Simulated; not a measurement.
# Charge state −1 of H_i (bond centre, by Cl) in AgCl (Fm-3m)

How does the lattice of AgCl (Fm-3m) respond to H_i (bond centre, by Cl) at charge −1, and which states lie at the filling edge? The model is a cell of 54 host atoms with 1 H put in.

Method: plane-wave PAW DFT, r2SCAN; relaxation and single points of a defect supercell at fixed charge in a uniform background.

## 1. The starting structure

The cell holds 55 atoms: 27 Ag, 27 Cl and 1 H. Cell: a = 11.763 Å, b = 11.763 Å, c = 11.763 Å, α = 60.0°, β = 60.0°, γ = 60.0°. It derives from AgCl (space group Fm-3m). Nearest the centre at fractional (0.417, 0.583, 0.583): H55 at 0.00 Å, Cl28 at 1.39 Å, Ag35 at 1.39 Å, Ag51 at 3.10 Å, Ag47 at 3.10 Å, Ag29 at 3.10 Å, Ag33 at 3.10 Å, Cl12 at 3.10 Å. The cell carries charge −1.

Screening for the image-charge correction: ε∞ = 5.33, ε0 = 16.41, computed on the host (DFPT, PBEsol, on the r2SCAN cell), and a cell off the functional's own equilibrium shifts the ionic part.

The cell's shortest repeat is 11.8 Å.

## 2. Relaxing the atoms, r2SCAN

Random displacements of about 0.05 Å break the site symmetry at the start, so that the relaxation can reach a distorted minimum if there is one. Forces are taken at one point at (¼, ¼, ¼). The cell holds 1 electron more than the neutral one, with a uniform background that keeps it neutral on the whole.

Input file qm1.relax/input.yaml:

```yaml
crystal:
  lattice:
    - [0.0, 8.317989, 8.317989]
    - [8.317989, 0.0, 8.317989]
    - [8.317989, 8.317989, 0.0]
  atoms:
    - { symbol: Ag, position: [0.0, 0.0, 0.0] }
    - { symbol: Cl, position: [0.16666667, 0.16666667, 0.16666667] }
    - { symbol: Ag, position: [0.0, 0.0, 0.33333333] }
    - { symbol: Cl, position: [0.16666667, 0.16666667, 0.5] }
    - { symbol: Ag, position: [0.0, 0.0, 0.66666667] }
    - { symbol: Cl, position: [0.16666667, 0.16666667, 0.83333333] }
    - { symbol: Ag, position: [0.0, 0.33333333, 0.0] }
    - { symbol: Cl, position: [0.16666667, 0.5, 0.16666667] }
    - { symbol: Ag, position: [0.0, 0.33333333, 0.33333333] }
    - { symbol: Cl, position: [0.16666667, 0.5, 0.5] }
    - { symbol: Ag, position: [0.0, 0.33333333, 0.66666667] }
    - { symbol: Cl, position: [0.16666667, 0.5, 0.83333333] }
    - { symbol: Ag, position: [0.0, 0.66666667, 0.0] }
    - { symbol: Cl, position: [0.16666667, 0.83333333, 0.16666667] }
    - { symbol: Ag, position: [0.0, 0.66666667, 0.33333333] }
    - { symbol: Cl, position: [0.16666667, 0.83333333, 0.5] }
    - { symbol: Ag, position: [0.0, 0.66666667, 0.66666667] }
    - { symbol: Cl, position: [0.16666667, 0.83333333, 0.83333333] }
    - { symbol: Ag, position: [0.33333333, 0.0, 0.0] }
    - { symbol: Cl, position: [0.5, 0.16666667, 0.16666667] }
    - { symbol: Ag, position: [0.33333333, 0.0, 0.33333333] }
    - { symbol: Cl, position: [0.5, 0.16666667, 0.5] }
    - { symbol: Ag, position: [0.33333333, 0.0, 0.66666667] }
    - { symbol: Cl, position: [0.5, 0.16666667, 0.83333333] }
    - { symbol: Ag, position: [0.33333333, 0.33333333, 0.0] }
    - { symbol: Cl, position: [0.5, 0.5, 0.16666667] }
    - { symbol: Ag, position: [0.33333333, 0.33333333, 0.33333333] }
    - { symbol: Cl, position: [0.5, 0.5, 0.5] }
    - { symbol: Ag, position: [0.33333333, 0.33333333, 0.66666667] }
    - { symbol: Cl, position: [0.5, 0.5, 0.83333333] }
    - { symbol: Ag, position: [0.33333333, 0.66666667, 0.0] }
    - { symbol: Cl, position: [0.5, 0.83333333, 0.16666667] }
    - { symbol: Ag, position: [0.33333333, 0.66666667, 0.33333333] }
    - { symbol: Cl, position: [0.5, 0.83333333, 0.5] }
    - { symbol: Ag, position: [0.33333333, 0.66666667, 0.66666667] }
    - { symbol: Cl, position: [0.5, 0.83333333, 0.83333333] }
    - { symbol: Ag, position: [0.66666667, 0.0, 0.0] }
    - { symbol: Cl, position: [0.83333333, 0.16666667, 0.16666667] }
    - { symbol: Ag, position: [0.66666667, 0.0, 0.33333333] }
    - { symbol: Cl, position: [0.83333333, 0.16666667, 0.5] }
    - { symbol: Ag, position: [0.66666667, 0.0, 0.66666667] }
    - { symbol: Cl, position: [0.83333333, 0.16666667, 0.83333333] }
    - { symbol: Ag, position: [0.66666667, 0.33333333, 0.0] }
    - { symbol: Cl, position: [0.83333333, 0.5, 0.16666667] }
    - { symbol: Ag, position: [0.66666667, 0.33333333, 0.33333333] }
    - { symbol: Cl, position: [0.83333333, 0.5, 0.5] }
    - { symbol: Ag, position: [0.66666667, 0.33333333, 0.66666667] }
    - { symbol: Cl, position: [0.83333333, 0.5, 0.83333333] }
    - { symbol: Ag, position: [0.66666667, 0.66666667, 0.0] }
    - { symbol: Cl, position: [0.83333333, 0.83333333, 0.16666667] }
    - { symbol: Ag, position: [0.66666667, 0.66666667, 0.33333333] }
    - { symbol: Cl, position: [0.83333333, 0.83333333, 0.5] }
    - { symbol: Ag, position: [0.66666667, 0.66666667, 0.66666667] }
    - { symbol: Cl, position: [0.83333333, 0.83333333, 0.83333333] }
    - { symbol: H, position: [0.416667, 0.583333, 0.583333] }
  host:
    repeats: [3, 3, 3]
    atoms:
      - { symbol: Ag, position: [0.0, 0.0, 0.0] }
      - { symbol: Cl, position: [0.5, 0.5, 0.5] }
total_charge: -1
basis:
  ecutwfc: 500
  xc_grid: 2
hamiltonian:
  xc: r2scan
  pseudopotentials: { kind: paw, paw: { folder: soft_1 } }
kpoints:
  mp_grid: { grid: [1, 1, 1], shift: [0.25, 0.25, 0.25] }
scf:
  occupations: { method: fixed }
  max_iter: 60
output:
  forces: true
  charged_corrections:
    epsilon: 5.33
    static_epsilon: 16.41
    defect_position: [0.416667, 0.583333, 0.583333]
relax:
  f_tol: 0.02
  max_steps: 80
  random_displacement: { amplitude: 0.05, seed: 8171 }
checkpoint:
  write: "../qm1.relax.run"
  compress: false
  write_wavefunctions: true
  write_every: 100000
```

On the command line:

```console
dft run input.yaml --threads 4 --pin off --max-ram 15073MiB --backend cpu --events-out ev --progress --plain --runs-dir out
```

Numbers of over 12 decimals in the logs are rounded to 6 here.

Log:

```text
[... repeated set-up lines and file paths are left out, and long positions are rounded to six places ...]
Engine: dft, aarch64-unknown-linux-gnu
Pseudopotentials: kind: paw
Pseudopotential: Ag, paw, valence charge 19, recommended cutoff 500 eV (meta_gga), soft_1/Ag.paw
Pseudopotential: Cl, paw, valence charge 7, recommended cutoff 500 eV (meta_gga), soft_1/Cl.paw
Pseudopotential: H, paw, valence charge 1, recommended cutoff 500 eV (meta_gga), soft_1/H.paw
Functional definition: r2SCAN
  parameter k0 = 0.174
  parameter k1 = 0.065
  parameter a1 = 4.9479
  exchange = r2scan_x(k0 = k0, k1 = k1, a1 = a1)
  correlation = r2scan_c
Crystal: 55 atoms, lattice volume = 1151.026 Å³
Basis set: ecut = 500 eV, 29123 PW (Γ), exchange–correlation on 180×180×180 points (8 copies of the dense FFT grid, shifted against one another)
Bands: 423, of which v1, the nominal top of the filled ones, is band 352 counted from 1 (351 counted from 0)
Symmetry: 1 space group operations
k-points: 1
Non-local potential: Ag, projectors of the file, l = 0: 3, l = 1: 2, l = 2: 2, l = 3: 1
Non-local potential: Cl, projectors of the file, l = 0: 2, l = 1: 2, l = 2: 1
Non-local potential: H, projectors of the file, l = 0: 2, l = 1: 1
PAW form: soft (Blöchl's): semilocal exchange-correlation on the pseudo side does not see the compensation charge
PAW frozen core: Ag, regenerated for the run's functional (the file was generated under x = pbe(κ = 0.804, μ = 0.219515), c = pbe(β = 0.066725))
PAW frozen core: Cl, regenerated for the run's functional (the file was generated under x = pbe(κ = 0.804, μ = 0.219515), c = pbe(β = 0.066725))
PAW one-centre angular grid: Ag, 590 points (default); XC on 160 Gauss nodes
PAW one-centre angular grid: Cl, 302 points (default); XC on 160 Gauss nodes
PAW one-centre angular grid: H, 302 points (default); XC on 160 Gauss nodes
Initial density: superposition of atomic densities (chi_scale 0.1, normalization cell, long waves kept (reshape's long-wave potential 0.03 eV rms))
Initial wavefunctions: pseudopotential atomic-orbital guess
Functional: x = r2scan, c = r2scan; τ floored in thin density (d = 2e-4 eV/Å³)
SCF iter   1: F=—  HF=-234614.780357 eV  |F-HF|=—  |Δ(HF+E_count)|=         —  Δρ=5.71e-2  dr2=4.65e1  dr2_τ=6.72e-1  ethr=3.10e-3  ⟨swp⟩=5.0  Hψ=1354  notcnv=0  defer=67
preconditioner: auto → Resta (q_TF=auto, 2.514 Å⁻¹)  ε∞=5.6  [insulator: Δε(μ)=1.035 eV  Ē_g=11.231 eV  n_scr=330 (ndim 8)  ℏωp=24.2 eV  f_vac=0.012  ε∞_Penn≈5.6]
SCF iter   2: F=—  HF=-234600.725668 eV  |F-HF|=—  |Δ(HF+E_count)|=    1.41e1  Δρ=1.73e-2  dr2=3.80e0  dr2_τ=5.37e-1  ethr=3.10e-3  ⟨swp⟩=4.0  Hψ=831  notcnv=0  defer=67
SCF iter   3: F=—  HF=-234599.980263 eV  |F-HF|=—  |Δ(HF+E_count)|=   7.45e-1  Δρ=6.90e-3  dr2=3.43e-1  dr2_τ=1.48e-2  ethr=5.40e-4  ⟨swp⟩=3.0  Hψ=693  notcnv=0  defer=69
SCF iter   4: F=—  HF=-234600.006958 eV  |F-HF|=—  |Δ(HF+E_count)|=   2.67e-2  Δρ=1.53e-3  dr2=2.01e-2  dr2_τ=1.87e-3  ethr=4.88e-5  ⟨swp⟩=3.0  Hψ=604  notcnv=0  defer=69
SCF iter   5: F=—  HF=-234600.009479 eV  |F-HF|=—  |Δ(HF+E_count)|=   2.52e-3  Δρ=4.27e-4  dr2=2.26e-3  dr2_τ=1.61e-4  ethr=2.86e-6  ⟨swp⟩=2.0  Hψ=710  notcnv=0  defer=69
SCF iter   6: F=—  HF=-234600.012147 eV  |F-HF|=—  |Δ(HF+E_count)|=   2.67e-3  Δρ=2.17e-4  dr2=5.25e-4  dr2_τ=4.17e-5  ethr=3.21e-7  ⟨swp⟩=3.0  Hψ=777  notcnv=0  defer=69
SCF iter   7: F=—  HF=-234600.012127 eV  |F-HF|=—  |Δ(HF+E_count)|=   2.03e-5  Δρ=3.63e-5  dr2=1.48e-5  dr2_τ=1.68e-6  ethr=7.46e-8  ⟨swp⟩=2.0  Hψ=708  notcnv=0  defer=69
SCF iter   8: F=-234600.012132 eV  HF=-234600.012132 eV  |F-HF|=1.41e-7  |Δ(HF+E_count)|=   4.47e-6  Δρ=8.36e-6  dr2=7.79e-7  dr2_τ=4.36e-8  ethr=1.42e-9  ⟨swp⟩=4.0  Hψ=1348  notcnv=0
SCF 1 converged in 8 iterations: F = -234600.012132 eV  dr2 = 7.79e-7
  greatest PAW one-centre occupation: 1.003 electrons in one spin orbital (limit 2), on the Ag atom at site 34 (counted from 0), in its partial waves of l = 0
relax step   1: F+E_penalty+E_count = -234600.01213171 eV  Δ(F+E_penalty+E_count) = +0.000e0 eV  max|allowed force component| = 7.159e0 eV/Å  Δτ_max = 0.0000 Å  (8 SCF iters, dr2 threshold 1.00e-5 eV, accepted)
[... the SCF cycles and remarks between the steps are left out from here to the last step ...]
relax step   2: F+E_penalty+E_count = -234601.15042028 eV  Δ(F+E_penalty+E_count) = -1.138e0 eV  max|allowed force component| = 2.745e0 eV/Å  Δτ_max = 0.1774 Å  (6 SCF iters, dr2 threshold 1.00e-4 eV, accepted)
relax step   3: F+E_penalty+E_count = -234601.54976631 eV  Δ(F+E_penalty+E_count) = -3.993e-1 eV  max|allowed force component| = 7.538e-1 eV/Å  Δτ_max = 0.1531 Å  (6 SCF iters, dr2 threshold 1.00e-4 eV, accepted)
relax step   4: F+E_penalty+E_count = -234601.75997058 eV  Δ(F+E_penalty+E_count) = -2.102e-1 eV  max|allowed force component| = 1.127e0 eV/Å  Δτ_max = 0.1466 Å  (6 SCF iters, dr2 threshold 4.29e-5 eV, accepted)
relax step   5: F+E_penalty+E_count = -234602.03411206 eV  Δ(F+E_penalty+E_count) = -2.741e-1 eV  max|allowed force component| = 1.160e0 eV/Å  Δτ_max = 0.1950 Å  (6 SCF iters, dr2 threshold 9.57e-5 eV, accepted)
relax step   6: F+E_penalty+E_count = -234602.21429675 eV  Δ(F+E_penalty+E_count) = -1.802e-1 eV  max|allowed force component| = 1.638e-1 eV/Å  Δτ_max = 0.2000 Å  (6 SCF iters, dr2 threshold 1.00e-4 eV, accepted)
relax step   7: F+E_penalty+E_count = -234602.27090113 eV  Δ(F+E_penalty+E_count) = -5.660e-2 eV  max|allowed force component| = 3.212e-1 eV/Å  Δτ_max = 0.2000 Å  (7 SCF iters, dr2 threshold 1.68e-6 eV, accepted)
relax step   8: F+E_penalty+E_count = -234602.31728916 eV  Δ(F+E_penalty+E_count) = -4.639e-2 eV  max|allowed force component| = 1.136e-1 eV/Å  Δτ_max = 0.1989 Å  (7 SCF iters, dr2 threshold 6.45e-6 eV, accepted)
relax step   9: F+E_penalty+E_count = -234602.40374522 eV  Δ(F+E_penalty+E_count) = -8.646e-2 eV  max|allowed force component| = 1.683e-1 eV/Å  Δτ_max = 0.1968 Å  (8 SCF iters, dr2 threshold 1.62e-6 eV, accepted)
relax step  10: F+E_penalty+E_count = -234602.51628697 eV  Δ(F+E_penalty+E_count) = -1.125e-1 eV  max|allowed force component| = 1.855e-1 eV/Å  Δτ_max = 0.1964 Å  (7 SCF iters, dr2 threshold 3.55e-6 eV, accepted)
relax step  11: F+E_penalty+E_count = -234602.63862670 eV  Δ(F+E_penalty+E_count) = -1.223e-1 eV  max|allowed force component| = 1.693e-1 eV/Å  Δτ_max = 0.1953 Å  (6 SCF iters, dr2 threshold 3.44e-5 eV, accepted)
relax step  12: F+E_penalty+E_count = -234602.71718572 eV  Δ(F+E_penalty+E_count) = -7.856e-2 eV  max|allowed force component| = 2.198e-1 eV/Å  Δτ_max = 0.1952 Å  (6 SCF iters, dr2 threshold 2.39e-5 eV, accepted)
[...]
relax step  16: F+E_penalty+E_count = -234602.88241375 eV  Δ(F+E_penalty+E_count) = -5.609e-2 eV  max|allowed force component| = 3.504e-2 eV/Å  Δτ_max = 0.2000 Å  (7 SCF iters, dr2 threshold 1.11e-5 eV, accepted)
relax step  17: F+E_penalty+E_count = -234602.89327864 eV  Δ(F+E_penalty+E_count) = -1.086e-2 eV  max|allowed force component| = 1.441e-1 eV/Å  Δτ_max = 0.1950 Å  (9 SCF iters, accepted)
relax step  18: F+E_penalty+E_count = -234602.91600425 eV  Δ(F+E_penalty+E_count) = -2.273e-2 eV  max|allowed force component| = 6.367e-2 eV/Å  Δτ_max = 0.1363 Å  (7 SCF iters, dr2 threshold 1.57e-6 eV, accepted)
relax step  19: F+E_penalty+E_count = -234602.93049759 eV  Δ(F+E_penalty+E_count) = -1.449e-2 eV  max|allowed force component| = 1.442e-1 eV/Å  Δτ_max = 0.2000 Å  (7 SCF iters, dr2 threshold 7.92e-7 eV, accepted)
relax step  20: F+E_penalty+E_count = -234602.94296745 eV  Δ(F+E_penalty+E_count) = -1.247e-2 eV  max|allowed force component| = 1.560e-1 eV/Å  Δτ_max = 0.1921 Å  (7 SCF iters, dr2 threshold 4.06e-6 eV, accepted)
relax step  21: F+E_penalty+E_count = -234602.95511518 eV  Δ(F+E_penalty+E_count) = -1.215e-2 eV  max|allowed force component| = 4.420e-2 eV/Å  Δτ_max = 0.0974 Å  (6 SCF iters, dr2 threshold 2.43e-5 eV, accepted)
relax step  22: F+E_penalty+E_count = -234602.96180653 eV  Δ(F+E_penalty+E_count) = -6.691e-3 eV  max|allowed force component| = 5.930e-2 eV/Å  Δτ_max = 0.0712 Å  (7 SCF iters, accepted)
relax step  23: F+E_penalty+E_count = -234602.97390549 eV  Δ(F+E_penalty+E_count) = -1.210e-2 eV  max|allowed force component| = 2.673e-2 eV/Å  Δτ_max = 0.1278 Å  (8 SCF iters, accepted)
relax step  24: F+E_penalty+E_count = -234602.97588108 eV  Δ(F+E_penalty+E_count) = -1.976e-3 eV  max|allowed force component| = 5.276e-2 eV/Å  Δτ_max = 0.1187 Å  (8 SCF iters, accepted)
relax step  25: F+E_penalty+E_count = -234602.97846985 eV  Δ(F+E_penalty+E_count) = -2.589e-3 eV  max|allowed force component| = 1.881e-2 eV/Å  Δτ_max = 0.0262 Å  (6 SCF iters, dr2 threshold 5.66e-7 eV, accepted)
iter 1 solved again at ethr=5.00e-11 eV; its pass at ethr=3.10e-3 eV (dr2=3.52e-7 eV) is discarded
SCF iter   1: F=—  HF=-234602.978470 eV  |F-HF|=—  |Δ(HF+E_count)|=         —  Δρ=5.85e-6  dr2=3.52e-7  dr2_τ=1.20e-8  ethr=5.00e-11  ⟨swp⟩=1.0  Hψ=1105  notcnv=0  defer=63
SCF iter   2: F=—  HF=-234602.978470 eV  |F-HF|=—  |Δ(HF+E_count)|=   3.72e-8  Δρ=3.47e-6  dr2=1.57e-7  dr2_τ=4.38e-9  ethr=4.99e-11  ⟨swp⟩=2.0  Hψ=683  notcnv=0  defer=63
SCF iter   3: F=-234602.978470 eV  HF=-234602.978470 eV  |F-HF|=3.64e-9  |Δ(HF+E_count)|=   3.74e-8  Δρ=9.90e-7  dr2=1.34e-8  dr2_τ=1.56e-9  ethr=1.42e-11  ⟨swp⟩=4.0  Hψ=1347  notcnv=0
SCF 26 converged in 3 iterations: F = -234602.978470 eV  dr2 = 1.34e-8
relax step  26: F+E_penalty+E_count = -234602.97846992 eV  Δ(F+E_penalty+E_count) = -7.261e-8 eV  max|allowed force component| = 1.882e-2 eV/Å  Δτ_max = 0.0000 Å  (3 SCF iters, accepted)
NSCF: frozen V_eff on 1 k-points
the band table was solved once a step of the walk had ended and its energy, with any forces and stress, was formed, with the checks that follow a solve (1685 applications of the Hamiltonian). They found nothing against the state; [...]
iter 1 solved again at ethr=1.92e-12 eV; its pass at ethr=3.10e-3 eV (dr2=1.35e-8 eV) is discarded
SCF iter   1: F=—  HF=-234602.978470 eV  |F-HF|=—  |Δ(HF+E_count)|=         —  Δρ=9.90e-7  dr2=1.34e-8  dr2_τ=1.56e-9  ethr=1.92e-12  ⟨swp⟩=2.0  Hψ=1516  notcnv=0
SCF iter   2: F=-234602.978470 eV  HF=-234602.978470 eV  |F-HF|=1.16e-10  |Δ(HF+E_count)|=  8.15e-10  Δρ=4.44e-7  dr2=4.17e-9  dr2_τ=1.20e-10  ethr=1.90e-12  ⟨swp⟩=3.0  Hψ=1130  notcnv=0
SCF 27 converged in 2 iterations: F = -234602.978470 eV  dr2 = 4.17e-9
NSCF: frozen V_eff on 1 k-points
the band table was solved once a step of the walk had ended and its energy, with any forces and stress, was formed, with the checks that follow a solve (1166 applications of the Hamiltonian). They found nothing against the state; [...]
SCF converged after 2 iterations
Free energy (F): -234602.978470 eV
Harris-Foulkes:  -234602.978470 eV  (|F-HF|=1.16e-10)
Internal energy: -234602.978470 eV  (E = F + TS)
E sigma→0 (E₀):  -234602.978470 eV
Fermi energy:    7.990432 eV
--- Per-component energies (eV) ---
  E_band       = -10388.593605
  E_kinetic    = 16847.341507
  E_local      = -84834.519659  (includes V_loc(G=0)·N_el)
  E_nonlocal   = 1807.706950
  E_hartree    = 39419.934856
  E_xc         = -6851.380306
  E_vxc        = -9406.053442  (∫ρ·V_xc dr)
  E_paw        = -125497.178691  (= ΣΔE_a)
  E_vpaw       = -14249.443811  (= ΣTr[D̂ρ^β])
  E_aug_tail   = 0.004665  (compensation charges beyond the density's cutoff)
  E_vtau       = 606.500735  (kinetic-family band-sum trace: ∫τ·v_τ [+ j·A + Jᵃ·Aᵃ] dr)
  E_ewald      = -75477.453552
  E_core_change = -17.434240  (= ΣΔE_core)
  E_smearing   = -0.000000  (= −TS)
  E_closure    = 0.000000  (closes the sum)
  E_deformation_potential = -14.143796  (in the stress; not in F)
  Σ components = -234602.978470   (vs F -234602.978470, Δ=0.00e0)
--- Forces (eV/Å), atoms counted from 1 ---
  atom   1  Ag    -0.00479286     0.00064106    -0.00357920
  atom   2  Cl    -0.00562654     0.00594723     0.00213935
  [... 9 atoms left out ...]
  atom  12  Cl     0.00261790    -0.00087399     0.00097655
  [... 3 atoms left out ...]
  atom  16  Cl     0.00843056    -0.00271299     0.00069500
  [... 11 atoms left out ...]
  atom  28  Cl    -0.01395655    -0.00269536     0.00969393
  atom  29  Ag     0.00296449    -0.01213506     0.01189443
  [... 3 atoms left out ...]
  atom  33  Ag    -0.00360969     0.01529924     0.00280786
  atom  34  Cl    -0.00560407     0.00344776    -0.00542887
  atom  35  Ag    -0.00256388    -0.00777515     0.01202878
  [... 11 atoms left out ...]
  atom  47  Ag     0.00387315    -0.00847989    -0.00006861
  [... 3 atoms left out ...]
  atom  51  Ag     0.00376888    -0.00251486    -0.01065500
  [... 3 atoms left out ...]
  atom  55  H     -0.01174225     0.00536299    -0.01521573
  max |Σ_I F_I| component: 3.37e-3 eV/Å
--- Charged-cell corrections in eV (Makov–Payne, q = -1.000 e, ε = 16.410) ---
  F (periodic)     = -234602.978470  (uncorrected; the corrections below are reported, never added to it)
  E_corr1          = +0.120918  (monopole, q²α_M/2εL)
  F Makov-Payne    = -234602.857552  (F + E_corr1; no measured alignment; for a localised charge, not one spread in a band: unchecked)
  no potential alignment in this run, which stands beside a crystal: run the host's input off dft write-host-input, and read the two finished runs by dft place-levels (neither reads a slab, a wire or a sheet, whose cell leaves a vacuum)
--- Band table (eV) ---
  k-point 0: bands = ["-85.0553", "-85.0037", "-84.7380", "-84.6512", [... 415 left out ...] "16.4977", "16.5237", "16.5742", "16.6010"]
--- Relaxed structure (26 steps of the walk, 26 accepted, 0 SCFs on fresh bases) ---
  F+E_penalty+E_count = -234602.97846992 eV   max|allowed force component| = 1.882e-2 eV/Å
  atoms:
    - { symbol: Ag, position: [0.012316, -0.015430, 0.000100] }
    - { symbol: Cl, position: [0.150863, 0.164619, 0.181061] }
    [... 9 atoms left out ...]
    - { symbol: Cl, position: [0.165081, 0.488949, 0.839911] }
    [... 3 atoms left out ...]
    - { symbol: Cl, position: [0.138343, 0.849772, 0.530756] }
    [... 11 atoms left out ...]
    - { symbol: Cl, position: [0.615336, 0.451752, 0.401352] }
    - { symbol: Ag, position: [0.375404, 0.375995, 0.624278] }
    [... 3 atoms left out ...]
    - { symbol: Ag, position: [0.335765, 0.651722, 0.361226] }
    - { symbol: Cl, position: [0.496876, 0.829380, 0.503641] }
    - { symbol: Ag, position: [0.395914, 0.625861, 0.604962] }
    [... 11 atoms left out ...]
    - { symbol: Ag, position: [0.638819, 0.351833, 0.652380] }
    [... 3 atoms left out ...]
    - { symbol: Ag, position: [0.671924, 0.673785, 0.322049] }
    [... 3 atoms left out ...]
    - { symbol: H, position: [0.331734, 0.568006, 0.541146] }
```

Run time: 18 min. Hardware: 4 threads of Arm Neoverse V1, shared host; peak memory 3.9 GiB.

[end of part 1 of 2]

[Logs are printed without paths, hosts, clocks, repeated set-up lines and the standing remarks that a program may print on its own settings, such as how far it seeks lower states.]

[Hosts, paths, dates, database ids (printed as entryN), source tags and the programs' standing remarks are cut or masked in the printed files.]

[A defect's name tells the site on which it was built; relaxed atoms can leave that site.]

[For some hosts the program warned that the k-mesh of the response run may be too coarse for force constants and the static dielectric constant; such warnings are not shown here.]
